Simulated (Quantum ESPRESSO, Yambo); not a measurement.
# A GW chain in Yambo: BaO2 (I4/mmm), part 2 of 3

Aim: the G0W0 gap of BaO2 (I4/mmm) on LDA, step by step.

Quantum ESPRESSO 7.5 and Yambo 5.3.0; LDA and many-body steps on it, plane waves. Known limits of the many-body steps: not at the basis limit; no spin-orbit coupling.

So far. Step 2 (Ground state): The gap is direct, at (-0.500, -0.500, -0.500). Step 3 (Bands along the symmetry lines): The gap is 1.905 eV, as in the run before at this level.

**4. Empty states on the mesh, 4×4×4 mesh, 122 bands**

Level of this step: DFT, LDA, plane waves, norm-conserving pseudopotentials (Quantum ESPRESSO).

The sums over transitions need many empty states on a uniform mesh; this step solves for them.

Contents of pw.in:

```
&control
  calculation = 'nscf'
  prefix = 'x'
  outdir = 'o'
  pseudo_dir = 'pseudo'
/
&system
  ibrav = 0
  nat = 3
  ntyp = 2
  ecutwfc = 72.0
  nbnd = 122
  force_symmorphic = .true.
/
&electrons
  conv_thr = 1e-9
  electron_maxstep = 80
  diago_full_acc = .true.
  diago_thr_init = 5e-6
/
ATOMIC_SPECIES
  Ba 137.33 Ba.upf
  O 15.999 O.upf
CELL_PARAMETERS angstrom
  -1.9008000000 1.9008000000 3.3893000000
  1.9008000000 -1.9008000000 3.3893000000
  1.9008000000 1.9008000000 -3.3893000000
ATOMIC_POSITIONS crystal
  Ba 0.0000000000 0.0000000000 0.0000000000
  O 0.3922959898 0.3922959898 0.0000000000
  O 0.6077040102 0.6077040102 0.0000000000
K_POINTS automatic
  4 4 4 0 0 0
```

The run is started by

```sh
> OMP_NUM_THREADS=1 mpirun -n 4 pw.x -nk 4 -in pw.in > pw.out
```

What it wrote:

```text
[banner, memory and clock lines left out]
Program PWSCF v.7.5 starts

     Atomic positions and unit cell read from directory:
     o/x.save/

     Message from routine setup:
     using ibrav=0 with symmetry is DISCOURAGED, use correct ibrav instead

     G-vector sticks info

     bravais-lattice index     =            0
     lattice parameter (alat)  =       8.1748  a.u.
     unit-cell volume          =     330.5517 (a.u.)^3
     number of atoms/cell      =            3
     number of atomic types    =            2
     number of electrons       =        22.00
     number of Kohn-Sham states=          122
     kinetic-energy cutoff     =      72.0000  Ry
     charge density cutoff     =     288.0000  Ry
     Exchange-correlation= SLA  PW   NOGX NOGC
                           (   1   4   0   0   0   0   0)

     celldm(1)=   8.174772  celldm(2)=   0.000000  celldm(3)=   0.000000
     celldm(4)=   0.000000  celldm(5)=   0.000000  celldm(6)=   0.000000

     crystal axes: (cart. coord. in units of alat)
               a(1) = (  -0.439400   0.439400   0.783490 )
               a(2) = (   0.439400  -0.439400   0.783490 )
               a(3) = (   0.439400   0.439400  -0.783490 )

     reciprocal axes: (cart. coord. in units 2 pi/alat)
               b(1) = (  0.000000  1.137916  0.638171 )
               b(2) = (  1.137916  0.000000  0.638171 )
               b(3) = (  1.137916  1.137916  0.000000 )
     Pseudo is Norm-conserving + core correction, Zval = 10.0
     Generated using ONCVPSP code by D. R. Hamann
     Using radial grid of 1912 points,  6 beta functions with:
     Pseudo is Norm-conserving + core correction, Zval =  6.0
     Generated using ONCVPSP code by D. R. Hamann
     Using radial grid of  926 points,  5 beta functions with:
     Ba               10.00   137.33000     Ba( 1.00)
     O                 6.00    15.99900     O ( 1.00)

     16 Sym. Ops., with inversion, found

   Cartesian axes

     site n.     atom                  positions (alat units)
         1        Ba     tau(   1) = (   0.0000000   0.0000000   0.0000000  )
         2        O      tau(   2) = (   0.0000000   0.0000000   0.6147197  )
         3        O      tau(   3) = (  -0.0000000  -0.0000000   0.9522596  )

     number of k points=    13
                       cart. coord. in units 2pi/alat
        k(    1) = (   0.0000000   0.0000000   0.0000000), wk =   0.0312500
        k(    2) = (   0.2844791   0.2844791   0.0000000), wk =   0.1250000
        k(    3) = (  -0.5689582  -0.5689582   0.0000000), wk =   0.0625000
[...]
k(   12) = (  -0.8534373  -0.2844791   0.0000000), wk =   0.1250000
        k(   13) = (  -1.1379164  -1.1379164  -0.6381705), wk =   0.0312500

     Dense  grid:    27291 G-vectors     FFT dimensions: (  45,  45,  45)

     The potential is recalculated from file :
     o/x.save/charge-density

     Starting wfcs are   13 randomized atomic wfcs +  109 random wfcs

     Band Structure Calculation

     End of band structure calculation

          k = 0.0000 0.0000 0.0000 (  3385 PWs)   bands (ev):

   -17.7392 -12.1808  -5.3638  -2.3717  -2.3717  -2.3540   2.0470   4.8930
     4.8930   7.4058   7.4058  11.6959  12.9636  13.8266  15.6149  15.7765
    16.3678  16.3678  17.4265  24.5446  27.5642  27.5642  29.4029  29.4029
[...]
[... 4 further rows ...]
[...]
95.4370  95.4370

          k = 0.2845 0.2845 0.0000 (  3410 PWs)   bands (ev):

[...]
[... 4 further rows ...]
[...]
98.3638  98.4832

          k =-0.5690-0.5690 0.0000 (  3426 PWs)   bands (ev):

[...]
68.5806  69.0829  70.2867  70.4005  70.9319  70.9439  71.1556  73.5677
     [... 4 further rows ...]
    92.9493  93.0240  93.6563  94.0827  94.2284  94.6806  95.1233  96.0815
    96.2957  97.3236

          k = 0.2845 0.0000 0.1595 (  3403 PWs)   bands (ev):

     [... further k-points ...]

     highest occupied, lowest unoccupied level (ev):     8.6013   10.5066

     XML data file, pseudopotentials, collected wavefunctions
```

The job ended after 16 s (4 MPI ranks of Intel Xeon Platinum 8259CL at 2.50GHz (Skylake/Cascade Lake), shared host; peak memory 0.37 GiB).

This step gave:

- gap: 1.905 eV
- k of the valence top: -0.5, -0.5, -0.5
- k of the conduction bottom: -0.5, -0.5, -0.5
- least direct gap: 1.905 eV
- k points computed: 13
- lowest point of the top converged band, above the valence top: 86.8358 eV

On this mesh the gap is 1.905 eV.

**5. Conversion and set-up**

This step: Yambo 5.3.0; conversion and set-up on LDA, plane waves, norm-conserving pseudopotentials.

The states are converted to the many-body program's format and the q mesh is built.

The run is started by

```sh
> (cd o/x.save; p2y > p2y.log; mv SAVE ../..); yambo > setup.log
```

What it wrote:

```text
 Yambo, version 5.3.0

 [02] CORE Variables Setup
 =========================

  [02.01] Unit cells
  ==================

  Cell kind             :  Unknown
  Atoms in the cell     :  Ba  O
  number of Ba atoms    :  1
  number of O  atoms    :  2

  List of atomic masses
  Mass of Ba    :  137.3300
  Mass of O     :  15.99900

  List of atomic coordinates    : [cc]
  Ba1       :  0.000000  0.000000  0.000000  order 1
  O1       :  0.33155E-16  0.33155E-16   5.0252      order 2
  O2       : -0.19374E-15 -0.19374E-15   7.7845      order 3

  Alat factors          :  6.404849  6.404849  6.404849 [a.u.]
  Direct lattice volume :  330.5517 [a.u.]
  Direct lattice vectors:  A[ 1 ]  A[ 2 ]  A[ 3 ]
   A[ 1 ]: -0.560824  0.560824  1.000000  [iru]
  -3.591991  3.591991  6.404849  [cc]
   A[ 2 ]:  0.560824 -0.560824  1.000000  [iru]
   3.591991 -3.591991  6.404849  [cc]
   A[ 3 ]:  0.560824  0.560824 -1.000000  [iru]
   3.591991  3.591991 -6.404849  [cc]

  Recip. lattice volume :  0.750413 [a.u.]
  Recip. lattice vectors:  B[ 1 ]  B[ 2 ]  B[ 3 ]
   B[ 1 ]: -0.20302E-16  0.89155      0.50000      [iku]
  -0.19916E-16  0.87461      0.49050      [cc]
   B[ 2 ]:  0.89155     -0.20302E-16  0.50000      [iku]
   0.87461     -0.19916E-16  0.49050      [cc]
   B[ 3 ]:  0.89155      0.89155     -0.70487E-17  [iku]
   0.87461      0.87461     -0.69148E-17  [cc]

  [02.02] Symmetries
  ==================

  Inversion symmetry    : yes
  Spatial inversion     : yes
  Inversion index       :   9
  K-space Time-reversal : no
  Magnetic symmetries   : no
  Group table correct   : yes
  Symmetries units      :  [cc]

   [S  1]:   1.0000      0.17592E-16  0.10970E-16  0.17592E-16   1.0000      0.10970E-16  0.12543E-17 -0.91605E-17   1.0000
   [S  2]:  -1.0000     -0.17592E-16  0.10970E-16 -0.17592E-16  -1.0000      0.10970E-16 -0.12543E-17  0.91605E-17   1.0000
   [S  3]:  -1.0000      0.17592E-16 -0.10970E-16 -0.17592E-16   1.0000     -0.10970E-16 -0.12543E-17 -0.91605E-17  -1.0000
[...]
[... 4 further rows ...]
   [S 15]: -0.17592E-16   1.0000     -0.10970E-16  -1.0000      0.17592E-16 -0.10970E-16  0.91605E-17  0.12543E-17  -1.0000
   [S 16]:  0.17592E-16  -1.0000     -0.10970E-16   1.0000     -0.17592E-16 -0.10970E-16 -0.91605E-17 -0.12543E-17  -1.0000

  [02.03] Reciprocal space
  ========================

  nG shells         :  1689
  nG charge         :  27291
  nG WFs            :   5191
  nC WFs            :   3438
  G-vecs. in first 80 shells:  [ Number ]
     1    3   11   15   23   31   35   37   45
    61   69   85   89   97  105  113  121  129
   145  147  155  171  179  195  203  219  227
[...]
763   779   787   791   799   815   823   831
  ...
  Shell energy in first 80 shells:  [ mHa ]
[...]
10450.2      10644.5      10758.7      10866.6      11212.0      11215.2      11523.7      11656.4      11869.0
[...]
K [ 9]         [rlu]:  0.250000  0.250000 -0.250000
[...]
K [10]         [rlu]:  0.250000 -0.500000 -0.500000
[...]
K [11]         [rlu]:  0.250000 -0.250000  0.250000
[...]
K [12]         [rlu]:  0.250000 -0.250000 -0.500000
         WF components:   3432
  K [13]         [rlu]: -0.500000 -0.500000 -0.500000
         WF components:   3438

  [02.05] Energies & Occupations
  ==============================

  [X] === General ===
  [X] Electronic Temperature                        :  0.000000  0.000000 [eV K]
  [X] Bosonic    Temperature                        :  0.000000  0.000000 [eV K]
  [X] Finite Temperature mode                       : no
  [X] El. density                                   :  0.44914E+24 [cm-3]
  [X] Fermi Level                                   :  8.601284 [eV]

  [X] === Gaps and Widths ===
  [X] Conduction Band Min                           :  1.905294 [eV]
  [X] Valence Band Max                              :  0.000000 [eV]
  [X] Filled Bands                                  :  11
  [X] Empty Bands                                   :   12  122
  [X] Direct Gap                                    :  1.905294 [eV]
  [X] Direct Gap localized at k                     :  13
  [X] Indirect Gap                                  :  1.905294 [eV]
  [X] Indirect Gap between kpts                     :  13  13
  [X] Last valence band width                       :  1.250957 [eV]
  [X] 1st conduction band width                     :  3.167096 [eV]

  E @ K [ 1]:  [eV]
  -26.34048 -20.78210 -13.96511 -10.97297 -10.97297 -10.95533  -6.55424  -3.70825
[...]
occ @ K [ 1]
[...]
E @ K [ 2]:  [eV]
[...]
occ @ K [ 2]
[...]
E @ K [ 3]:  [eV]
[...]
occ @ K [ 3]
[...]
E @ K [ 8]:  [eV]
[...]
occ @ K [ 8]
[...]
E @ K [ 9]:  [eV]
[...]
occ @ K [ 9]
[...]
E @ K [10]:  [eV]
[...]
occ @ K [10]
[...]
E @ K [11]:  [eV]
[...]
occ @ K [11]
[...]
E @ K [12]:  [eV]
[...]
occ @ K [12]
[...]
E @ K [13]:  [eV]
[...]
occ @ K [13]
[...]
2.000000  2.000000  2.000000  0.000000  0.000000  0.000000  0.000000  0.000000
   0.000000  0.000000  0.000000  0.000000  0.000000  0.000000  0.000000  0.000000

 [03] Transferred momenta grid and indexing
 ==========================================

 IBZ Q-points                                      :  13
 BZ  Q-points                                      :   64

 K/Q-points units:
 rlu = crystal or reduced units; cc = cartesian coordinates; iku = interal k-units

 Q [ 1]         [rlu]:  0.000000  0.000000  0.000000
 Q [ 2]         [rlu]: -0.79743E-17  0.14230E-16  0.25000
 Q [ 3]         [rlu]:  0.15949E-16 -0.28460E-16 -0.50000
[...]
Q [ 8]         [rlu]:  0.250000  0.250000  0.250000
 Q [ 9]         [rlu]:  0.250000  0.250000 -0.250000
 Q [10]         [rlu]:  0.250000  0.500000 -0.500000
 Q [11]         [rlu]:  0.250000 -0.250000  0.250000
 Q [12]         [rlu]:  0.250000  0.750000 -0.500000
 Q [13]         [rlu]:  0.500000  0.500000 -0.500000

  [03.01] X indexes
  =================

   [03.01.01] Sigma indexes
   ========================

 [06] Game Over & Game summary
```

(Continued in part 3 of 3.)

[Paths, hosts, dates, memory and timing lines, banners, echoed tables and standing remarks are left out of the program output.]

[Logs are printed without paths, hosts, clocks, repeated set-up lines and the standing remarks that a program may print on its own settings, such as how far it seeks lower states.]

[Runs of the session that timed out or met a known fault of the program may be left out.]

[Hosts, paths, dates, database ids (printed as entryN), source tags and the programs' standing remarks are cut or masked in the printed files.]
